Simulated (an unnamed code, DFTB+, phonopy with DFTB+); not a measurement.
**InRh (Pm-3m): cheap methods against DFT phonons**

Wanted: phonons of InRh (Pm-3m) from tight binding beside DFT, with their cost.

Program: the unnamed code. Level of theory: DFT LDA, scalar-relativistic, plane waves, PAW (first level). Results are calculated unless marked as measured.

## Step 1: Set-up

It takes space group Pm-3m (No. 221, cubic). Conventional cell: a = 3.196 Å, b = 3.196 Å, c = 3.196 Å, α = 90.00°, β = 90.00°, γ = 90.00°. Nearest to In lie 8 Rh at 2.77 Å. Nearest to Rh lie 8 In at 2.77 Å. Farther neighbours are not listed.

## Step 2: A probe with smearing

A cheap run with smearing and empty bands tells whether the crystal has a gap, which sets the smearing width and the k meshes later on.

input.yaml

```yaml
crystal:
  lattice:
    - [3.196, 0.0, 0.0]
    - [0.0, 3.196, 0.0]
    - [0.0, 0.0, 3.196]
  atoms:
    - { symbol: In, position: [0.5, 0.5, 0.5] }
    - { symbol: Rh, position: [0.0, 0.0, 0.0] }
kpoints:
  mp_grid: { grid: [6, 6, 6] }
hamiltonian:
  xc: lda
scf:
  occupations: { method: gaussian, width: 0.1 }
output:
  forces: true
  stress: true
  eigenvalues: true
```

Command:

```sh
$ dft run input.yaml --threads 2 --pin off --max-ram 5120MiB --backend cpu --events-out ev --progress --plain --runs-dir out
```

Numbers of over 12 decimals in the logs are rounded to 6 here.

The log of the run:

```text
Engine: dft, x86_64-unknown-linux-gnu
Pseudopotentials: kind: paw
Pseudopotential: In, paw, valence charge 13, recommended cutoff 420 eV (normal), In.paw
Pseudopotential: Rh, paw, valence charge 17, recommended cutoff 420 eV (normal), Rh.paw
Functional definition: SPW92
  exchange = slater_x
  correlation = pw_c
Crystal: 2 atoms, lattice volume = 32.645 Å³
Basis set: ecut = 420 eV, 619 PW (Γ)
Bands: 19, of which v1, the nominal top of the filled ones, is band 15 counted from 1 (14 counted from 0)
Symmetry: 48 space group operations
Space group: Pm-3m (ITA 221), of the structure as read, at distance tolerance 3.2e-5 Å
k-points: 20 of 216
Non-local potential: In, projectors of the file, l = 0: 2, l = 1: 2, l = 2: 2, l = 3: 2
Non-local potential: Rh, projectors of the file, l = 0: 3, l = 1: 2, l = 2: 2, l = 3: 1
PAW form: soft (Blöchl's): semilocal exchange-correlation on the pseudo side does not see the compensation charge
[...]
E_ewald      = -3725.926164
  E_core_change = 0.907019  (= ΣΔE_core)
  E_smearing   = -0.006670  (= −TS)
  E_closure    = 0.000000  (closes the sum)
  Σ components = -11736.674948   (vs F -11736.674948, Δ=0.00e0)
--- Forces (eV/Å), atoms counted from 1 ---
  atom   1  In     0.00000000    -0.00000000     0.00000000
  atom   2  Rh    -0.00000000     0.00000000    -0.00000000
  max |Σ_I F_I| component: 1.17e-29 eV/Å
--- Stress (GPa, compression-positive) ---
       -5.887370      -0.000000       0.000000
       -0.000000      -5.887370      -0.000000
        0.000000       0.000000      -5.887370
  P = ⅓ Tr σ = -5.8874 GPa (-58.874 kbar)
--- Band table (eV; the first three rows and the last of 20) ---
  k-point 0: bands = [... 11 lower, 14.4475, 16.6143, 16.6143, 16.6143, 22.3661, 22.3661, 22.3661, 28.6218]
  k-point 1: bands = [... 11 lower, 14.4660, 16.1679, 16.1679, 16.5845, 20.2655, 23.3949, 23.3949, 29.0186]
  k-point 2: bands = [... 11 lower, 14.4337, 15.4851, 15.4851, 16.5249, 18.1664, 25.8169, 25.8169, 28.4517]
  k-point 19: bands = [... 11 lower, 13.0504, 17.3605, 17.3605, 17.9401, 22.1734, 22.1734, 22.1734, 23.5258]
[key lines of the parts left out:]
SCF converged after 6 iterations
Free energy (F): -11736.674948 eV
Fermi energy:    17.776994 eV
```

Run time: 0.25 s. Hardware: 2 threads of AMD EPYC 9R45, shared host; peak memory 0.35 GiB; 0.41 s of CPU time.

Numbers from this step:

| Item | Value |
| --- | --- |
| pressure | -5.887 GPa |
| volume per atom | 16.32 Å³ |
| gap on the k-mesh | 0 eV |

No gap opens on this mesh, so smearing is kept; the start stands at -5.9 GPa.

## Step 3: Relaxation

Harmonic phonons need atoms free of forces, and the cell at zero pressure is wanted, so the reference level first brings cell and atoms to rest.

input.yaml, the sections that differ from step 2:

```yaml
kpoints:
  mp_grid: { grid: [12, 12, 12] }
output:
  forces: true
  stress: true
  eigenvalues: true
  write_density: true
  write_potential: true
  elf: true
  volumetric_format: npy
relax:
  adjacent_minimum: "off"
  f_tol: 0.005
  max_steps: 80
  cell: { stress_tol: 0.05 }
# crystal, hamiltonian, scf: as in step 2
```

The log of the run:

```text
[...]
Crystal: 2 atoms, lattice volume = 32.645 Å³
Basis set: ecut = 420 eV, 619 PW (Γ)
Bands: 19, of which v1, the nominal top of the filled ones, is band 15 counted from 1 (14 counted from 0)
Symmetry: 48 space group operations
[...]
k-points: 84 of 1728
[...]
SCF iter   1: F=—  HF=-11736.693516 eV  |F-HF|=—  |Δ(HF+E_count)|=         —  Δρ=1.39e-2  dr2=6.50e-2  ethr=1.77e-3  ⟨swp⟩=5.6  Hψ=6900  notcnv=0
[...]
SCF iter   6: F=-11736.678529 eV  HF=-11736.678529 eV  |F-HF|=2.50e-9  |Δ(HF+E_count)|=   7.54e-9  Δρ=7.68e-6  dr2=7.86e-9  ethr=3.33e-10  ⟨swp⟩=10.0  Hψ=11239  notcnv=0
SCF 1 converged in 6 iterations: F = -11736.678529 eV  dr2 = 7.86e-9
[...]
relax step   1: F+E_penalty+E_count = -11736.67852865 eV  Δ(F+E_penalty+E_count) = +0.000e0 eV  max|allowed force component| = 2.636e-29 eV/Å  Δτ_max = 0.0000 Å  P = -5.837 GPa  Ω = 32.645 Å³  (6 SCF iters, dr2 threshold 1.00e-7 eV, accepted)
[...]
relax step   2: F+E_penalty+E_count = -11736.65006983 eV  Δ(F+E_penalty+E_count) = +2.846e-2 eV  max|allowed force component| = 1.735e-29 eV/Å  Δτ_max = 0.0000 Å  P = +10.849 GPa  Ω = 30.020 Å³  energy of the carried Pulay correction = +1.161e-3 eV  (6 SCF iters, dr2 threshold 2.00e-7 eV, rejected (line search))
[...]
relax step   4: F+E_penalty+E_count = -11736.69925845 eV  Δ(F+E_penalty+E_count) = -2.589e-4 eV  max|allowed force component| = 5.029e-30 eV/Å  Δτ_max = 0.0000 Å  P = +0.045 GPa  Ω = 31.563 Å³  energy of the carried Pulay correction = +4.673e-4 eV  (6 SCF iters, dr2 threshold 2.00e-7 eV, accepted)
[...]
relax step   5: F+E_penalty+E_count = -11736.69878273 eV  Δ(F+E_penalty+E_count) = +4.757e-4 eV  max|allowed force component| = 4.832e-30 eV/Å  Δτ_max = 0.0000 Å  P = +0.049 GPa  Ω = 31.563 Å³  stress off target by 4.88e-2 GPa  SCF on the basis re-selected at this cell (its energy is not comparable with the rows above)  (9 SCF iters)
basis re-selected at this cell: Δ(F+E_penalty+E_count) = +4.757e-4 eV, ΔP = +0.003 GPa vs the last step (what re-selecting the basis moved, of the pressure what is left beyond the Pulay correction that the steps carried, after the strain that the cell walked since its last selection, with what the two solves' SCF thresholds leave and, on support functions, any second-order correction that the steps lacked; it is no m [...]
SCF converged after 9 iterations
Free energy (F): -11736.698783 eV
[...]
Internal energy: -11736.691738 eV  (E = F + TS)
E sigma→0 (E₀):  -11736.695260 eV
Entropy (-TS):   -0.007045 eV (-3.522 meV/atom)
Fermi energy:    18.649074 eV
[...]
--- Stress (GPa, compression-positive) ---
        0.048849      -0.000000       0.000000
        0.000000       0.048849       0.000000
        0.000000       0.000000       0.048849
  P = ⅓ Tr σ = 0.0488 GPa (0.488 kbar)
--- Band table (eV; the first three rows and the last of 84) ---
  k-point 0: bands = [... 11 lower, 15.0865, 17.3645, 17.3645, 17.3645, 23.2287, 23.2287, 23.2287, 29.9161]
  k-point 1: bands = [... 11 lower, 15.1050, 17.2252, 17.2252, 17.3553, 22.5343, 23.5181, 23.5181, 30.1802]
  k-point 2: bands = [... 11 lower, 15.1099, 16.8878, 16.8878, 17.3300, 21.1217, 24.3057, 24.3057, 30.1989]
  k-point 83: bands = [... 11 lower, 13.6176, 18.1510, 18.1510, 18.8735, 23.0489, 23.0489, 23.0489, 24.5036]
--- Relaxed structure (4 steps of the walk, 3 accepted, 1 SCFs on fresh bases) ---
  F+E_penalty+E_count = -11736.69878273 eV   max|allowed force component| = 4.832e-30 eV/Å   (the final SCF, on the basis selected at the relaxed cell)
  cell:  # Å, volume = 31.5627 Å³
    - [3.160274, 0, 0]
    - [0, 3.160274, 0.0]
    - [0, 0.0, 3.160274]
  atoms:
    - { symbol: In, position: [0.5, 0.5, 0.5] }
    - { symbol: Rh, position: [0, 0, 0] }
```

Elapsed: 2.6 s, on 2 threads; peak memory 0.43 GiB.

The steps of the relaxation:

```tsv
step	energy less that of the first step (eV)	largest force component (eV/Å)	pressure (GPa)	volume (Å³)
1	0.0000	0.0000	-5.84	32.65
2	0.0285	0.0000	10.85	30.02
3	-0.0205	0.0000	-0.63	31.68
4	-0.0207	0.0000	0.05	31.56
5*	-0.0203	0.0000	0.05	31.56
```

Relaxation steps marked * repeat the geometry before them on a plane-wave basis chosen anew for their cell, so energy and pressure can jump there. Relaxation step 2 was tried and not accepted.

Forces are held to the 48 operations that the run works with; a distortion that breaks them can't arise in this run.

```tsv
conventional cell, symmetrised	before	after	change
a (Å)	3.196	3.160	-1.1 %
b (Å)	3.196	3.160	-1.1 %
c (Å)	3.196	3.160	-1.1 %
volume (Å³/atom)	16.32	15.78	-3.3 %
```

Final coordinates:

```
In Rh
1.0
     3.16027    0.00000    0.00000
     0.00000    3.16027    0.00000
     0.00000    0.00000    3.16027
In Rh
1 1
Direct
  0.50000 0.50000 0.50000
  0.00000 0.00000 0.00000
```

Numbers from this step:

| Item | Value |
| --- | --- |
| pressure | 0.04885 GPa |
| volume per atom | 15.78 Å³ |

## Step 4: Tight relaxation

Linear response wants forces and stress near zero, so the relaxation is tightened. Mesh or smearing change with it, which can move the cell a little.

input.yaml

```yaml
crystal:
  lattice:
    - [3.1602742517, 0.0, 0.0]
    - [0.0, 3.1602742517, 0.0]
    - [0.0, 0.0, 3.1602742517]
  atoms:
    - { symbol: In, position: [0.5, 0.5, 0.5] }
    - { symbol: Rh, position: [0.0, 0.0, 0.0] }
kpoints:
  mp_grid: { grid: [12, 12, 12] }
hamiltonian:
  xc: lda
scf:
  occupations: { method: methfessel_paxton, width: 0.15 }
output:
  forces: true
  stress: true
  eigenvalues: true
relax:
  adjacent_minimum: "off"
  f_tol: 0.001
  max_steps: 60
  cell: { stress_tol: 0.01 }
```

The log of the run:

```text
[...]
Crystal: 2 atoms, lattice volume = 31.563 Å³
Basis set: ecut = 420 eV, 619 PW (Γ)
Bands: 19, of which v1, the nominal top of the filled ones, is band 15 counted from 1 (14 counted from 0)
Symmetry: 48 space group operations
[...]
k-points: 84 of 1728
[...]
SCF iter   1: F=—  HF=-11736.710555 eV  |F-HF|=—  |Δ(HF+E_count)|=         —  Δρ=1.41e-2  dr2=6.30e-2  ethr=1.77e-3  ⟨swp⟩=5.2  Hψ=6761  notcnv=0
[...]
SCF iter   6: F=-11736.695625 eV  HF=-11736.695625 eV  |F-HF|=3.96e-9  |Δ(HF+E_count)|=   1.22e-8  S|Δr|=    0.00e0  Δρ=8.21e-6  dr2=9.44e-9  ethr=3.33e-10  ⟨swp⟩=6.9  Hψ=7425  notcnv=0
SCF 1 converged in 6 iterations: F = -11736.695625 eV  dr2 = 9.44e-9
[...]
relax step   1: F+E_penalty+E_count = -11736.69562468 eV  Δ(F+E_penalty+E_count) = +0.000e0 eV  max|allowed force component| = 7.389e-29 eV/Å  Δτ_max = 0.0000 Å  P = +0.029 GPa  Ω = 31.563 Å³  (6 SCF iters, dr2 threshold 1.00e-7 eV, accepted)
[...]
relax step   2: F+E_penalty+E_count = -11736.69561925 eV  Δ(F+E_penalty+E_count) = +5.435e-6 eV  max|allowed force component| = 3.602e-29 eV/Å  Δτ_max = 0.0000 Å  P = -0.038 GPa  Ω = 31.574 Å³  energy of the carried Pulay correction = -5.132e-6 eV  (3 SCF iters, dr2 threshold 2.04e-9 eV, rejected (line search))
[...]
relax step   4: F+E_penalty+E_count = -11736.69562488 eV  Δ(F+E_penalty+E_count) = -1.985e-6 eV  max|allowed force component| = 8.546e-30 eV/Å  Δτ_max = 0.0000 Å  P = +0.000 GPa  Ω = 31.567 Å³  stress off target by 5.66e-5 GPa  SCF on the basis re-selected at this cell (its energy is not comparable with the rows above)  (4 SCF iters)
basis re-selected at this cell: Δ(F+E_penalty+E_count) = -1.985e-6 eV, ΔP = +0.000 GPa vs the last step (what re-selecting the basis moved, of the pressure what is left beyond the Pulay correction that the steps carried, after the strain that the cell walked since its last selection, with what the two solves' SCF thresholds leave and, on support functions, any second-order correction that the steps lacked; it is no m [...]
SCF converged after 4 iterations
Stability not checked: this state was not tested for a lower state beside it, because cold or Methfessel-Paxton smearing, or corrected tetrahedra, fill the levels in a way that the test cannot read (fill_not_monotonic; see scf.lower_state_search)
Free energy (F): -11736.695625 eV
[...]
Internal energy: -11736.694095 eV  (E = F + TS)
E sigma→0 (E₀):  -11736.695243 eV
Entropy (-TS):   -0.001529 eV (-0.765 meV/atom)
Fermi energy:    18.651363 eV
Step filling:    the computed levels leave a gap of 0.0120 eV = 0.1 smearing widths at the electron count; against every level under it full and every level over it empty, smearing changes F+E_penalty+E_count by -0.743 meV and its σ→0 estimate by -0.360 meV
[...]
--- Stress (GPa, compression-positive) ---
        0.000057      -0.000000       0.000000
       -0.000000       0.000057       0.000000
        0.000000       0.000000       0.000057
  P = ⅓ Tr σ = 0.0001 GPa (0.001 kbar)
--- Band table (eV; the first three rows and the last of 84) ---
  k-point 0: bands = [... 11 lower, 15.0837, 17.3612, 17.3612, 17.3612, 23.2247, 23.2247, 23.2247, 29.9101]
  k-point 1: bands = [... 11 lower, 15.1021, 17.2219, 17.2219, 17.3520, 22.5304, 23.5141, 23.5141, 30.1745]
  k-point 2: bands = [... 11 lower, 15.1070, 16.8846, 16.8846, 17.3267, 21.1178, 24.3015, 24.3015, 30.1935]
  k-point 83: bands = [... 11 lower, 13.6151, 18.1474, 18.1474, 18.8691, 23.0449, 23.0449, 23.0449, 24.4991]
--- Relaxed structure (3 steps of the walk, 2 accepted, 1 SCFs on fresh bases) ---
[...]
cell:  # Å, volume = 31.5675 Å³
    - [3.160433, 0.0, 0.0]
    - [0.0, 3.160433, 0.0]
    - [0.0, 0.0, 3.160433]
  atoms:
    - { symbol: In, position: [0.5, 0.5, 0.5] }
    - { symbol: Rh, position: [0, 0, 0] }
```

It took 1.8 s on 2 threads; peak memory 0.43 GiB; 3.4 s of CPU time.

Little changed from the start: no atom moved by 0.005 Å and no cell edge by 0.1 %.

Worked out from the results:

| Item | Value |
| --- | --- |
| pressure | 5.66e-5 GPa |

The pressure is down to 5.7e-5 GPa, small enough for phonons.

## Step 5: Reference phonons by linear response

Linear response needs no supercell and no finite shift, so it serves as the reference.

input.yaml

```yaml
crystal:
  lattice:
    - [3.1604326785, 0.0, 0.0]
    - [0.0, 3.1604326785, 0.0]
    - [0.0, 0.0, 3.1604326785]
  atoms:
    - { symbol: In, position: [0.5, 0.5, 0.5] }
    - { symbol: Rh, position: [0.0, 0.0, 0.0] }
kpoints:
  mp_grid: { grid: [12, 12, 12] }
hamiltonian:
  xc: lda
scf:
  occupations: { method: methfessel_paxton, width: 0.15 }
output:
  eigenvalues: true
phonons:
  method: dfpt
  qmesh: [3, 3, 3]
  temperatures: { t_max: 1000, t_step: 50 }
  qpath:
    path:
      - [[0.0, 0.0, 0.0], [0.0, 0.5, 0.0], [0.5, 0.5, 0.0], [0.0, 0.0, 0.0], [0.5, 0.5, 0.5], [0.0, 0.5, 0.0]]
      - [[0.5, 0.5, 0.5], [0.5, 0.5, 0.0]]
    npoints: 12
```

The log of the run:

```text
[...]
Crystal: 2 atoms, lattice volume = 31.567 Å³
Basis set: ecut = 420 eV, 619 PW (Γ), exchange–correlation on 48×48×48 points (8 copies of the dense FFT grid, shifted against one another)
Bands: 19, of which v1, the nominal top of the filled ones, is band 15 counted from 1 (14 counted from 0)
Symmetry: 48 space group operations
k-points: 84 of 1728
[...]
SCF iter   1: F=—  HF=-11736.710557 eV  |F-HF|=—  |Δ(HF+E_count)|=         —  Δρ=1.41e-2  dr2=6.30e-2  ethr=1.77e-3  ⟨swp⟩=5.2  Hψ=6757  notcnv=0
[...]
SCF iter   8: F=-11736.695625 eV  HF=-11736.695625 eV  |F-HF|=0.00e0  |Δ(HF+E_count)|=  8.19e-11  S|Δr|=    0.00e0  Δρ=1.83e-7  dr2=2.35e-12  ethr=1.00e-12  ⟨swp⟩=5.4  Hψ=7135  notcnv=0
SCF 1 converged in 8 iterations: F = -11736.695625 eV  dr2 = 2.35e-12
[...]
SCF iter   3: F=-11736.695625 eV  HF=-11736.695625 eV  |F-HF|=3.64e-12  |Δ(HF+E_count)|=  3.64e-12  S|Δr|=    0.00e0  Δρ=1.06e-7  dr2=1.33e-12  ethr=1.00e-12  ⟨swp⟩=1.0  Hψ=3535  notcnv=0
SCF 2 converged in 3 iterations: F = -11736.695625 eV  dr2 = 1.33e-12
phonons: the bands overlap, so this run is a metal and interpolates without the dipole-dipole term. If the crystal is really an insulator or semiconductor, its LO-TO splitting is missing
NSCF: frozen V_eff on 84 k-points
WARN: eigensolver did not converge in 4 slots of this pass, the one above among them; of largest residual over every band (k=50): 1 band(s) unlocked (lowest unlocked band 18, counted from 0; max residual 2.31e-5 eV among the unlocked bands, 2.31e-5 eV over every band); of lowest unlocked band (k=28): band 18
[...]
DFPT response loops at q = (0, 0, 0) (fractional): preconditioner auto → Kerker (q_TF=auto, 2.705 Å⁻¹) (partly filled bands, converged f_vac=0.000); β = 1.00, the filter's whole step (`scf.mixing.beta` (0.50) is not read by the response loops under this deck's `scf.mixing.preconditioner`; to damp them name `kerker` or `kerker_dos`, under which they read `scf.mixing.beta`, and type it under 1.00, their step now; both keys bind the ground state too); Broyden in place of MSR1
[...]
SCF converged after 8 iterations
[...]
Free energy (F): -11736.695625 eV
[...]
Internal energy: -11736.694096 eV  (E = F + TS)
E sigma→0 (E₀):  -11736.695243 eV
Entropy (-TS):   -0.001529 eV (-0.765 meV/atom)
Fermi energy:    18.651363 eV
[...]
--- Band table (eV; the first three rows and the last of 84) ---
  k-point 0: bands = [... 11 lower, 15.0837, 17.3612, 17.3612, 17.3612, 23.2247, 23.2247, 23.2247, 29.9101]
  k-point 1: bands = [... 11 lower, 15.1021, 17.2219, 17.2219, 17.3520, 22.5304, 23.5141, 23.5141, 30.1745]
  k-point 2: bands = [... 11 lower, 15.1070, 16.8846, 16.8846, 17.3267, 21.1178, 24.3015, 24.3015, 30.1935]
  k-point 83: bands = [... 11 lower, 13.6151, 18.1474, 18.1474, 18.8691, 23.0449, 23.0449, 23.0449, 24.4991]
--- Phonons (Γ-DFPT): 2 representative perturbations + reference (Σ response iterations 7) ---
  ASR residual: 9.122e-5 → 0.000e0 eV/Å²; symmetrization residual: 1.113e-5 eV/Å²
  ASR residual per site (eV/Å²): 6.77e-6 9.12e-5
  Γ frequencies (cm⁻¹): 0.00 0.00 0.00 183.30 183.30 183.30
--- Phonons (arbitrary-q DFPT): 4 irreducible q on the 3×3×3 mesh ---
  q = [0.0000, 0.0000, 0.0000] (star 1, of the zone-centre solve; hermiticity 3.32e-6, symmetrization 3.19e-12): -0.00 -0.00 -0.00 183.30 183.30 183.30
  q = [0.0000, 0.0000, 0.3333] (star 6, 4 solved perturbations in 1848 linear systems a pass and spin channel, the states on 588 of 1728 k-point pairs; hermiticity 1.57e-6, symmetrization 3.37e-12): 88.62 88.62 142.42 153.89 153.89 195.54
[...]
q = [0.3333, 0.3333, 0.3333] (star 8, 2 solved perturbations on 936 of 1728 k-point pairs; hermiticity 1.15e-6, symmetrization 9.81e-13): 114.96 115.88 115.88 179.65 179.65 190.76
  sum rule: each row above includes the acoustic sum rule's correction from the zone centre's row sums; it moved no ω² by more than (0.49 cm⁻¹)²
  mesh force constants: q→R imaginary residual 1.58e-16; ASR residual 9.122e-5 → 0.000e0 eV/Å²; symmetrization residual 1.066e-14 eV/Å²
  interpolated dispersion: 74 rows × 6 modes
  density of states and harmonic sums: on the 21×21×21 q-mesh, interpolated from the force constants of a 3×3×3 supercell (no non-analytic term)
  largest difference from the sums on the solved wave vectors: F 2.85e-2 eV, S 3.80e-5 and C_V 9.55e-6 eV/K
  zero-point energy: 0.052679 eV/cell   skipped modes (ω ≤ 0): 3   left out of the sums: 5.40e-5 of the cell's modes: C_V's classical limit lies that fraction below 3 k_B per atom; for a crystal, a wire or a layer, F and S can be off by more, and a phonons.interpolated_qmesh denser along its periods is the remedy for the sampling
```

Wall time 69 s (2 threads); peak memory 1.9 GiB; 2.2 min of CPU time.

Numbers from this step:

| Quantity | Value |
| --- | --- |
| sum-rule residual before enforcement | 9.12e-5 eV/Å² |
| lowest frequency on the path | 0 cm⁻¹ |
| share of modes beyond 3i cm⁻¹ on the dense interpolated mesh | 0 |
| mean frequency | 141.6 cm⁻¹ |
| Debye temperature (second moment) | 275 K |
| logarithmic mean frequency | 134.4 cm⁻¹ |
| highest optical zone-centre mode (no LO-TO term) | 183.3 cm⁻¹ |
| lowest optical zone-centre mode | 183.3 cm⁻¹ |
| lowest mode on the q mesh (acoustic ones at the zone centre apart) | 79.35 cm⁻¹ |
| zero-point energy per atom | 26.34 meV |
| heat capacity at 300 K | 23.93 J/(mol atoms K) |
| vibrational entropy at 300 K | 36.42 J/(mol atoms K) |

Frequencies (cm⁻¹) at each irreducible wavevector; negative means imaginary. Frequencies by wavevector:

```tsv
q (fractions)	star	mode 1	mode 2	mode 3	mode 4	mode 5	mode 6
0 0 0	1	0	0	0	183.3	183.3	183.3
0 0 0.3333	6	88.62	88.62	142.4	153.9	153.9	195.5
0 0.3333 0.3333	12	79.35	108.4	123.4	139.3	190.4	208.3
0.3333 0.3333 0.3333	8	115	115.9	115.9	179.7	179.7	190.8
```

No LO-TO term; unit eigenvectors of the mass-weighted matrix. The modes at Γ (shares of kinetic energy by element, %):

```tsv
mode	frequency (cm⁻¹)	symmetry	In %	Rh %
1	0.0	T1u	53	47
2	0.0	T1u	53	47
3	0.0	T1u	53	47
4	183.3	T1u	47	53
5	183.3	T1u	47	53
6	183.3	T1u	47	53
```

Displacements in mode 4 (183.3 cm⁻¹), the largest set to 1:
```
In1  0.00  0.00 -0.90
Rh2  0.00  0.00  1.00
```

The lowest mode on the 3×3×3 mesh, acoustic ones at Γ apart, lies at 79 cm⁻¹.

(Part 1 of 2 ends here.)

[Host names and launcher messages were left out of these logs when they were recorded.]

[Logs are printed without paths, hosts, clocks, repeated set-up lines and the standing remarks that a program may print on its own settings, such as how far it seeks lower states.]

[Hosts, paths, dates, database ids (printed as entryN), source tags and the programs' standing remarks are cut or masked in the printed files.]
